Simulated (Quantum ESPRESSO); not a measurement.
# Strain and the band edges of CeO2, part 2 of 3

What does a small strain do to the gap and valleys of CeO2? The cell was relaxed beforehand at this level; its volume lies 3.5 % over that of the starting entry.

Quantum ESPRESSO 7.5; DFT PBE, scalar-relativistic, plane waves, SSSP efficiency pseudopotentials.

So far. Step 6 (Ground state of the strained cell: uniform, -1 %): The run ends at a pressure of 5.59 GPa. Step 8 (Ground state of the strained cell: along z, +1 %): The run ends at a pressure of -1.72 GPa.

### 9. Strained cell: along z, +1 %

Contents of bands.in:

```
&CONTROL
  verbosity = 'high'
  calculation = 'bands'
  prefix      = 'x'
  outdir      = './tmp'
  pseudo_dir  = './pseudo'
/
&SYSTEM
  nbnd = 18
  ibrav       = 0
  nat         = 3
  ntyp        = 2
  ecutwfc     = 60.0
  ecutrho     = 480.0
  occupations = 'fixed'
/
&ELECTRONS
  diago_full_acc = .true.
  diago_thr_init = 1.0d-9
  conv_thr         = 1.0d-10
  mixing_beta      = 0.7
  electron_maxstep = 100
/
ATOMIC_SPECIES
 Ce    140.1160  Ce.upf
 O      15.9990  O.upf
CELL_PARAMETERS angstrom
     0.000000000    2.734459419    2.761804013
     2.734459419    0.000000000    2.761804013
     2.734459419    2.734459419    0.000000000
ATOMIC_POSITIONS crystal
 Ce     0.000000000   0.000000000   0.000000000
 O      0.250000000   0.250000000   0.250000000
 O      0.750000000   0.750000000   0.750000000
K_POINTS crystal
 13
   0.000000000  0.500000000  0.000000000 1
   0.500000000  0.000000000  0.000000000 1
   0.000000000  0.000000000  0.500000000 1
   0.500000000  0.500000000  0.500000000 1
   0.000000000  0.500000000  0.500000000 1
   0.500000000  0.000000000  0.500000000 1
   0.500000000  0.500000000  0.000000000 1
   0.000000000 -0.267929099  0.267929099 1
  -0.267929099  0.000000000  0.267929099 1
  -0.267929099  0.267929099  0.000000000 1
  -0.267929099  0.464141802 -0.267929099 1
  -0.267929099 -0.267929099  0.464141802 1
   0.464141802 -0.267929099 -0.267929099 1
```

Launch:

```sh
> OMP_NUM_THREADS=1 mpirun -n 4 pw.x -nk 4 -in bands.in > bands.out
```

The log of the run:

```text
[banner, memory and clock lines left out]
Program PWSCF v.7.5

     file Ce.upf: wavefunction(s)  6S 0P 5D 0D 4F 0F renormalized
     file O.upf: wavefunction(s)  2P renormalized

     Atomic positions and unit cell read from directory:
     ./tmp/x.save/

     Message from routine setup:
     using ibrav=0 with symmetry is DISCOURAGED, use correct ibrav instead

     G-vector sticks info

     bravais-lattice index     =            0
     lattice parameter (alat)  =       7.3444  a.u.
     unit-cell volume          =     278.7163 (a.u.)^3
[...]
-22.0313  -7.9035  -5.7439  -4.6054  -4.5883  -2.0573   7.4971   7.5356
[...]
12.8895  12.9022

          k = 0.3553 0.3553-0.3518 (  2182 PWs)   bands (ev):

[...]
12.8895  12.9022

          k = 0.3553 0.3553 0.3518 (  2182 PWs)   bands (ev):

[...]
12.8895  12.9022

     [... levels at further points cut ...]
          k =-0.7107 0.3298 0.3266 (  2194 PWs)   bands (ev):

   -22.0194  -7.4796  -6.9421  -4.6347  -3.1025  -2.8449   7.7857   8.0478
     8.3547   9.0474   9.1076  10.3209  12.2161  12.3432  12.4411  12.5226
    12.5304  12.6414

     XML data file, pseudopotentials, collected wavefunctions
```

Wall time 5 s (4 MPI ranks of Arm Neoverse V1, shared host); peak memory 0.32 GiB; 20 s of CPU time.

From the highest filled level of the list; bands 1 to 12 are filled. Levels at the listed points:

```tsv
k1	k2	k3	band 10 (eV)	band 11 (eV)	band 12 (eV)	band 13 (eV)	band 14 (eV)	band 15 (eV)
0	0.5	0	-1.182	-0.7895	-0.7626	1.812	1.972	1.978
0.5	0	0	-1.182	-0.7895	-0.7626	1.812	1.972	1.978
0	0	0.5	-1.182	-0.7895	-0.7626	1.812	1.972	1.978
0.5	0.5	0.5	-1.182	-0.7895	-0.7626	1.812	1.972	1.978
0	0.5	0.5	-0.8048	-0.6724	-0.5349	1.847	1.932	1.934
0.5	0	0.5	-0.8048	-0.6724	-0.5349	1.847	1.932	1.934
0.5	0.5	0	-0.7028	-0.7028	-0.616	1.856	1.93	1.93
0	-0.2679	0.2679	-1.274	-1.213	0	1.895	2.022	2.12
-0.2679	0	0.2679	-1.274	-1.213	0	1.895	2.022	2.12
-0.2679	0.2679	0	-1.276	-1.27	-0.0212	1.893	2.025	2.123
-0.2679	0.4641	-0.2679	-1.274	-1.213	0	1.895	2.022	2.12
-0.2679	-0.2679	0.4641	-1.276	-1.27	-0.0212	1.893	2.025	2.123
0.4641	-0.2679	-0.2679	-1.274	-1.213	0	1.895	2.022	2.12
```

### 10. Ground state of the strained cell: along z, -1 %

The same strain reversed: the difference of the two runs gives the linear term.

The cell differs from the one that the last finished run ended in (a 3.886 → 3.848 Å, b 3.886 → 3.848 Å, α 60.2 → 59.8°, β 60.2 → 59.8°, γ 59.7 → 60.3°).

Contents of scf.in:

```
&CONTROL
  calculation = 'scf'
  prefix      = 'x'
  outdir      = './tmp'
  pseudo_dir  = './pseudo'
  tprnfor     = .true.
  tstress     = .true.
/
&SYSTEM
  ibrav       = 0
  nat         = 3
  ntyp        = 2
  ecutwfc     = 60.0
  ecutrho     = 480.0
  occupations = 'fixed'
  nbnd        = 14
/
&ELECTRONS
  conv_thr         = 1.0d-10
  mixing_beta      = 0.7
  electron_maxstep = 100
/
ATOMIC_SPECIES
 Ce    140.1160  Ce.upf
 O      15.9990  O.upf
CELL_PARAMETERS angstrom
     0.000000000    2.734459419    2.707114825
     2.734459419    0.000000000    2.707114825
     2.734459419    2.734459419    0.000000000
ATOMIC_POSITIONS crystal
 Ce     0.000000000   0.000000000   0.000000000
 O      0.250000000   0.250000000   0.250000000
 O      0.750000000   0.750000000   0.750000000
K_POINTS automatic
 6 6 6 0 0 0
```

Launch:

```sh
> OMP_NUM_THREADS=1 mpirun -n 4 pw.x -nk 4 -in scf.in > scf.out
```

The log of the run:

```text
[banner, memory and clock lines left out]
Program PWSCF v.7.5

     file Ce.upf: wavefunction(s)  6S 0P 5D 0D 4F 0F renormalized
     file O.upf: wavefunction(s)  2P renormalized
     Message from routine setup:
     using ibrav=0 with symmetry is DISCOURAGED, use correct ibrav instead

     G-vector sticks info

     bravais-lattice index     =            0
     lattice parameter (alat)  =       7.2713  a.u.
     unit-cell volume          =     273.1972 (a.u.)^3
[...]
atom    3 type  2   force =     0.00000000    0.00000000    0.00000000

     Total force =     0.000000     Total SCF correction =     0.000000

     Computing stress (Cartesian axis) and pressure

          total   stress  (Ry/bohr**3)                   (kbar)     P=       17.63
[...]
-0.00000000   0.00006603  -0.00000000           -0.00        9.71       -0.00
  -0.00000000  -0.00000000   0.00022743           -0.00       -0.00       33.46

     XML data file, charge density, pseudopotentials, collected wavefunctions
[key lines of the parts left out:]
!    total energy              =    -565.84020246 Ry
convergence has been achieved in  49 iterations
```

Wall time 54 s (4 MPI ranks); peak memory 0.32 GiB; 3.6 min of CPU time.

The run ends at a pressure of 1.76 GPa.

### 11. Strained cell: along z, -1 %

bands.in, as its differences from that of step 9:

```diff
@@ -27,4 +27,4 @@
 CELL_PARAMETERS angstrom
-     0.000000000    2.734459419    2.761804013
-     2.734459419    0.000000000    2.761804013
+     0.000000000    2.734459419    2.707114825
+     2.734459419    0.000000000    2.707114825
      2.734459419    2.734459419    0.000000000
```

Launch:

```sh
> OMP_NUM_THREADS=1 mpirun -n 4 pw.x -nk 4 -in bands.in > bands.out
```

The log of the run:

```text
[banner, memory and clock lines left out]
Program PWSCF v.7.5

     file Ce.upf: wavefunction(s)  6S 0P 5D 0D 4F 0F renormalized
     file O.upf: wavefunction(s)  2P renormalized

     Atomic positions and unit cell read from directory:
     ./tmp/x.save/

     Message from routine setup:
     using ibrav=0 with symmetry is DISCOURAGED, use correct ibrav instead

     G-vector sticks info

     bravais-lattice index     =            0
     lattice parameter (alat)  =       7.2713  a.u.
     unit-cell volume          =     273.1972 (a.u.)^3
[...]
-21.6608  -7.7083  -5.4997  -4.2501  -4.2317  -1.6374   7.7132   7.7527
[...]
13.2936  13.3056

          k = 0.3518 0.3518-0.3553 (  2132 PWs)   bands (ev):

[...]
13.2936  13.3056

          k = 0.3518 0.3518 0.3553 (  2132 PWs)   bands (ev):

[...]
13.2936  13.3056

     [... levels at further points cut ...]
          k =-0.7036 0.3266 0.3299 (  2137 PWs)   bands (ev):

   -21.6479  -7.2594  -6.7364  -4.2719  -2.7086  -2.4654   8.0729   8.2875
     8.6390   9.3304   9.3373  10.6220  12.5909  12.7284  12.8280  12.9070
    12.9120  13.0411

     XML data file, pseudopotentials, collected wavefunctions
```

The job ended after 4.9 s (4 MPI ranks; peak memory 0.32 GiB; 19 s of CPU time).

From the highest filled level of the list; bands 1 to 12 are filled. Levels at the listed points:

```tsv
k1	k2	k3	band 10 (eV)	band 11 (eV)	band 12 (eV)	band 13 (eV)	band 14 (eV)	band 15 (eV)
0	0.5	0	-1.215	-0.8149	-0.7858	1.86	2.03	2.036
0.5	0	0	-1.215	-0.8149	-0.7858	1.86	2.03	2.036
0	0	0.5	-1.215	-0.8149	-0.7858	1.86	2.03	2.036
0.5	0.5	0.5	-1.215	-0.8149	-0.7858	1.86	2.03	2.036
0	0.5	0.5	-0.8353	-0.6975	-0.6333	1.902	1.986	1.989
0.5	0	0.5	-0.8353	-0.6975	-0.6333	1.902	1.986	1.989
0.5	0.5	0	-0.803	-0.803	-0.5488	1.893	1.991	1.991
0	-0.2679	0.2679	-1.314	-1.307	-0.0225	1.946	2.084	2.184
-0.2679	0	0.2679	-1.314	-1.307	-0.0225	1.946	2.084	2.184
-0.2679	0.2679	0	-1.312	-1.249	0	1.948	2.081	2.182
-0.2679	0.4641	-0.2679	-1.314	-1.307	-0.0225	1.946	2.084	2.184
-0.2679	-0.2679	0.4641	-1.312	-1.249	0	1.948	2.081	2.182
0.4641	-0.2679	-0.2679	-1.314	-1.307	-0.0225	1.946	2.084	2.184
```

### 12. Ground state of the strained cell: shear along [111], +1 %

A shear along [111] gives the trigonal potential and C44. The ions follow it, since the sublattices can shift against each other.

The cell differs from the one that the last finished run ended in (a 3.848 → 3.906 Å, b 3.848 → 3.906 Å, c 3.867 → 3.906 Å, α 59.8 → 58.7°, β 59.8 → 58.7°, γ 60.3 → 58.7°).

Contents of relax.in:

```
&CONTROL
  calculation   = 'relax'
  prefix        = 'x'
  outdir        = './tmp'
  pseudo_dir    = './pseudo'
  tprnfor       = .true.
  tstress       = .true.
  forc_conv_thr = 1.5d-04
  etot_conv_thr = 1.0d-06
  nstep         = 40
/
&SYSTEM
  ibrav       = 0
  nat         = 3
  ntyp        = 2
  ecutwfc     = 60.0
  ecutrho     = 480.0
  occupations = 'fixed'
  nbnd        = 14
/
&ELECTRONS
  conv_thr         = 1.0d-10
  mixing_beta      = 0.7
  electron_maxstep = 100
/
&IONS
/
ATOMIC_SPECIES
 Ce    140.1160  Ce.upf
 O      15.9990  O.upf
CELL_PARAMETERS angstrom
     0.054689188    2.761804013    2.761804013
     2.761804013    0.054689188    2.761804013
     2.761804013    2.761804013    0.054689188
ATOMIC_POSITIONS crystal
 Ce     0.000000000   0.000000000   0.000000000
 O      0.250000000   0.250000000   0.250000000
 O      0.750000000   0.750000000   0.750000000
K_POINTS automatic
 6 6 6 0 0 0
```

Launch:

```sh
> OMP_NUM_THREADS=1 mpirun -n 4 pw.x -nk 4 -in relax.in > relax.out
```

The log of the run:

```text
[banner, memory and clock lines left out]
Program PWSCF v.7.5

     file Ce.upf: wavefunction(s)  6S 0P 5D 0D 4F 0F renormalized
     file O.upf: wavefunction(s)  2P renormalized
     Message from routine setup:
     using ibrav=0 with symmetry is DISCOURAGED, use correct ibrav instead

     G-vector sticks info

     bravais-lattice index     =            0
     lattice parameter (alat)  =       7.3816  a.u.
     unit-cell volume          =     275.8745 (a.u.)^3
[...]
bfgs converged in   5 scf cycles and   4 bfgs steps
     (criteria: energy <  1.0E-06 Ry, force <  1.5E-04 Ry/Bohr)

     End of BFGS Geometry Optimization

     Final energy             =    -565.8400223422 Ry

     File ./tmp/x.bfgs deleted, as requested
Begin final coordinates

ATOMIC_POSITIONS (crystal)
[...]
O                0.2497192916        0.2497192916        0.2497192916
O                0.7502807084        0.7502807084        0.7502807084
End final coordinates

     XML data file, charge density, pseudopotentials, collected wavefunctions
[key lines of the parts left out:]
!    total energy              =    -565.84002234 Ry
convergence has been achieved in  10 iterations
```

Elapsed: 1.8 min, on 4 MPI ranks; peak memory 0.32 GiB; 7.4 min of CPU time.

### 13. Strained cell: shear along [111], +1 %

bands.in, as its differences from that of step 11:

```diff
@@ -2,6 +2,6 @@
   verbosity = 'high'
-  calculation = 'bands'
-  prefix      = 'x'
-  outdir      = './tmp'
-  pseudo_dir  = './pseudo'
+  calculation   = 'bands'
+  prefix        = 'x'
+  outdir        = './tmp'
+  pseudo_dir    = './pseudo'
 /
@@ -27,9 +27,9 @@
 CELL_PARAMETERS angstrom
-     0.000000000    2.734459419    2.707114825
-     2.734459419    0.000000000    2.707114825
-     2.734459419    2.734459419    0.000000000
+     0.054689188    2.761804013    2.761804013
+     2.761804013    0.054689188    2.761804013
+     2.761804013    2.761804013    0.054689188
 ATOMIC_POSITIONS crystal
  Ce     0.000000000   0.000000000   0.000000000
- O      0.250000000   0.250000000   0.250000000
- O      0.750000000   0.750000000   0.750000000
+ O      0.249719292   0.249719292   0.249719292
+ O      0.750280708   0.750280708   0.750280708
 K_POINTS crystal
```

Launch:

```sh
> OMP_NUM_THREADS=1 mpirun -n 4 pw.x -nk 4 -in bands.in > bands.out
```

The log of the run:

```text
[banner, memory and clock lines left out]
Program PWSCF v.7.5

     file Ce.upf: wavefunction(s)  6S 0P 5D 0D 4F 0F renormalized
     file O.upf: wavefunction(s)  2P renormalized

     Atomic positions and unit cell read from directory:
     ./tmp/x.save/

     Message from routine setup:
     using ibrav=0 with symmetry is DISCOURAGED, use correct ibrav instead

     G-vector sticks info

     bravais-lattice index     =            0
     lattice parameter (alat)  =       7.3816  a.u.
     unit-cell volume          =     275.8745 (a.u.)^3
[...]
-21.8343  -7.8361  -5.6411  -4.4388  -4.4106  -1.8193   7.6320   7.6330
[...]
13.0629  13.1176

          k = 0.3572 0.3572-0.3643 (  2170 PWs)   bands (ev):

[...]
13.0629  13.1176

          k = 0.3501 0.3501 0.3501 (  2182 PWs)   bands (ev):

[...]
13.1451  13.1451

     [... levels at further points cut ...]
          k =-0.7210 0.3354 0.3354 (  2170 PWs)   bands (ev):

   -21.8357  -7.3055  -6.8828  -4.4457  -2.8442  -2.6844   7.8700   8.1382
     8.4967   9.1944   9.2307  10.4693  12.4031  12.5417  12.6341  12.7085
    12.7465  12.8835

     XML data file, pseudopotentials, collected wavefunctions
```

The job ended after 5.1 s (4 MPI ranks; peak memory 0.32 GiB).

From the highest filled level of the list; bands 1 to 12 are filled. Levels at the listed points:

```tsv
k1	k2	k3	band 10 (eV)	band 11 (eV)	band 12 (eV)	band 13 (eV)	band 14 (eV)	band 15 (eV)
0	0.5	0	-1.2	-0.827	-0.6937	1.861	2.027	2.028
0.5	0	0	-1.2	-0.827	-0.6937	1.861	2.027	2.028
0	0	0.5	-1.2	-0.827	-0.6937	1.861	2.027	2.028
0.5	0.5	0.5	-1.16	-0.8073	-0.8073	1.841	2.014	2.014
0	0.5	0.5	-0.834	-0.6517	-0.566	1.893	1.977	1.986
0.5	0	0.5	-0.834	-0.6517	-0.566	1.893	1.977	1.986
0.5	0.5	0	-0.834	-0.6517	-0.566	1.893	1.977	1.986
0	-0.2679	0.2679	-1.321	-1.212	-0.0019	1.948	2.071	2.176
-0.2679	0	0.2679	-1.321	-1.212	-0.0019	1.948	2.071	2.176
-0.2679	0.2679	0	-1.321	-1.212	-0.0019	1.948	2.071	2.176
-0.2679	0.4641	-0.2679	-1.275	-1.238	0	1.934	2.072	2.165
-0.2679	-0.2679	0.4641	-1.275	-1.238	0	1.934	2.072	2.165
0.4641	-0.2679	-0.2679	-1.275	-1.238	0	1.934	2.072	2.165
```

### 14. Ground state of the strained cell: shear along [111], -1 %

The opposite sign, so that central differences cancel the even orders.

The cell differs from the one that the last finished run ended in (a 3.906 → 3.829 Å, b 3.906 → 3.829 Å, c 3.906 → 3.829 Å, α 58.7 → 61.3°, β 58.7 → 61.3°, γ 58.7 → 61.3°).

relax.in, as its differences from that of step 12:

```diff
@@ -31,5 +31,5 @@
 CELL_PARAMETERS angstrom
-     0.054689188    2.761804013    2.761804013
-     2.761804013    0.054689188    2.761804013
-     2.761804013    2.761804013    0.054689188
+    -0.054689188    2.707114825    2.707114825
+     2.707114825   -0.054689188    2.707114825
+     2.707114825    2.707114825   -0.054689188
 ATOMIC_POSITIONS crystal
```

Launch:

```sh
> OMP_NUM_THREADS=1 mpirun -n 4 pw.x -nk 4 -in relax.in > relax.out
```

The log of the run:

```text
[banner, memory and clock lines left out]
Program PWSCF v.7.5

     file Ce.upf: wavefunction(s)  6S 0P 5D 0D 4F 0F renormalized
     file O.upf: wavefunction(s)  2P renormalized
     Message from routine setup:
     using ibrav=0 with symmetry is DISCOURAGED, use correct ibrav instead

     G-vector sticks info

     bravais-lattice index     =            0
     lattice parameter (alat)  =       7.2354  a.u.
     unit-cell volume          =     275.8734 (a.u.)^3
[...]
bfgs converged in   5 scf cycles and   4 bfgs steps
     (criteria: energy <  1.0E-06 Ry, force <  1.5E-04 Ry/Bohr)

     End of BFGS Geometry Optimization

     Final energy             =    -565.8400053607 Ry

     File ./tmp/x.bfgs deleted, as requested
Begin final coordinates

ATOMIC_POSITIONS (crystal)
[...]
O                0.2504912915        0.2504912915        0.2504912915
O                0.7495087085        0.7495087085        0.7495087085
End final coordinates

     XML data file, charge density, pseudopotentials, collected wavefunctions
[key lines of the parts left out:]
!    total energy              =    -565.84000536 Ry
convergence has been achieved in   9 iterations
```

Run time: 1.7 min. Hardware: 4 MPI ranks; peak memory 0.32 GiB; 6.9 min of CPU time.

(Continued in part 3 of 3.)

[Launcher and loader lines and one remark on files are left out of these logs.]

[Logs are printed without paths, hosts, clocks, repeated set-up lines and the standing remarks that a program may print on its own settings, such as how far it seeks lower states.]

[Hosts, paths, dates, database ids (printed as entryN), source tags and the programs' standing remarks are cut or masked in the printed files.]
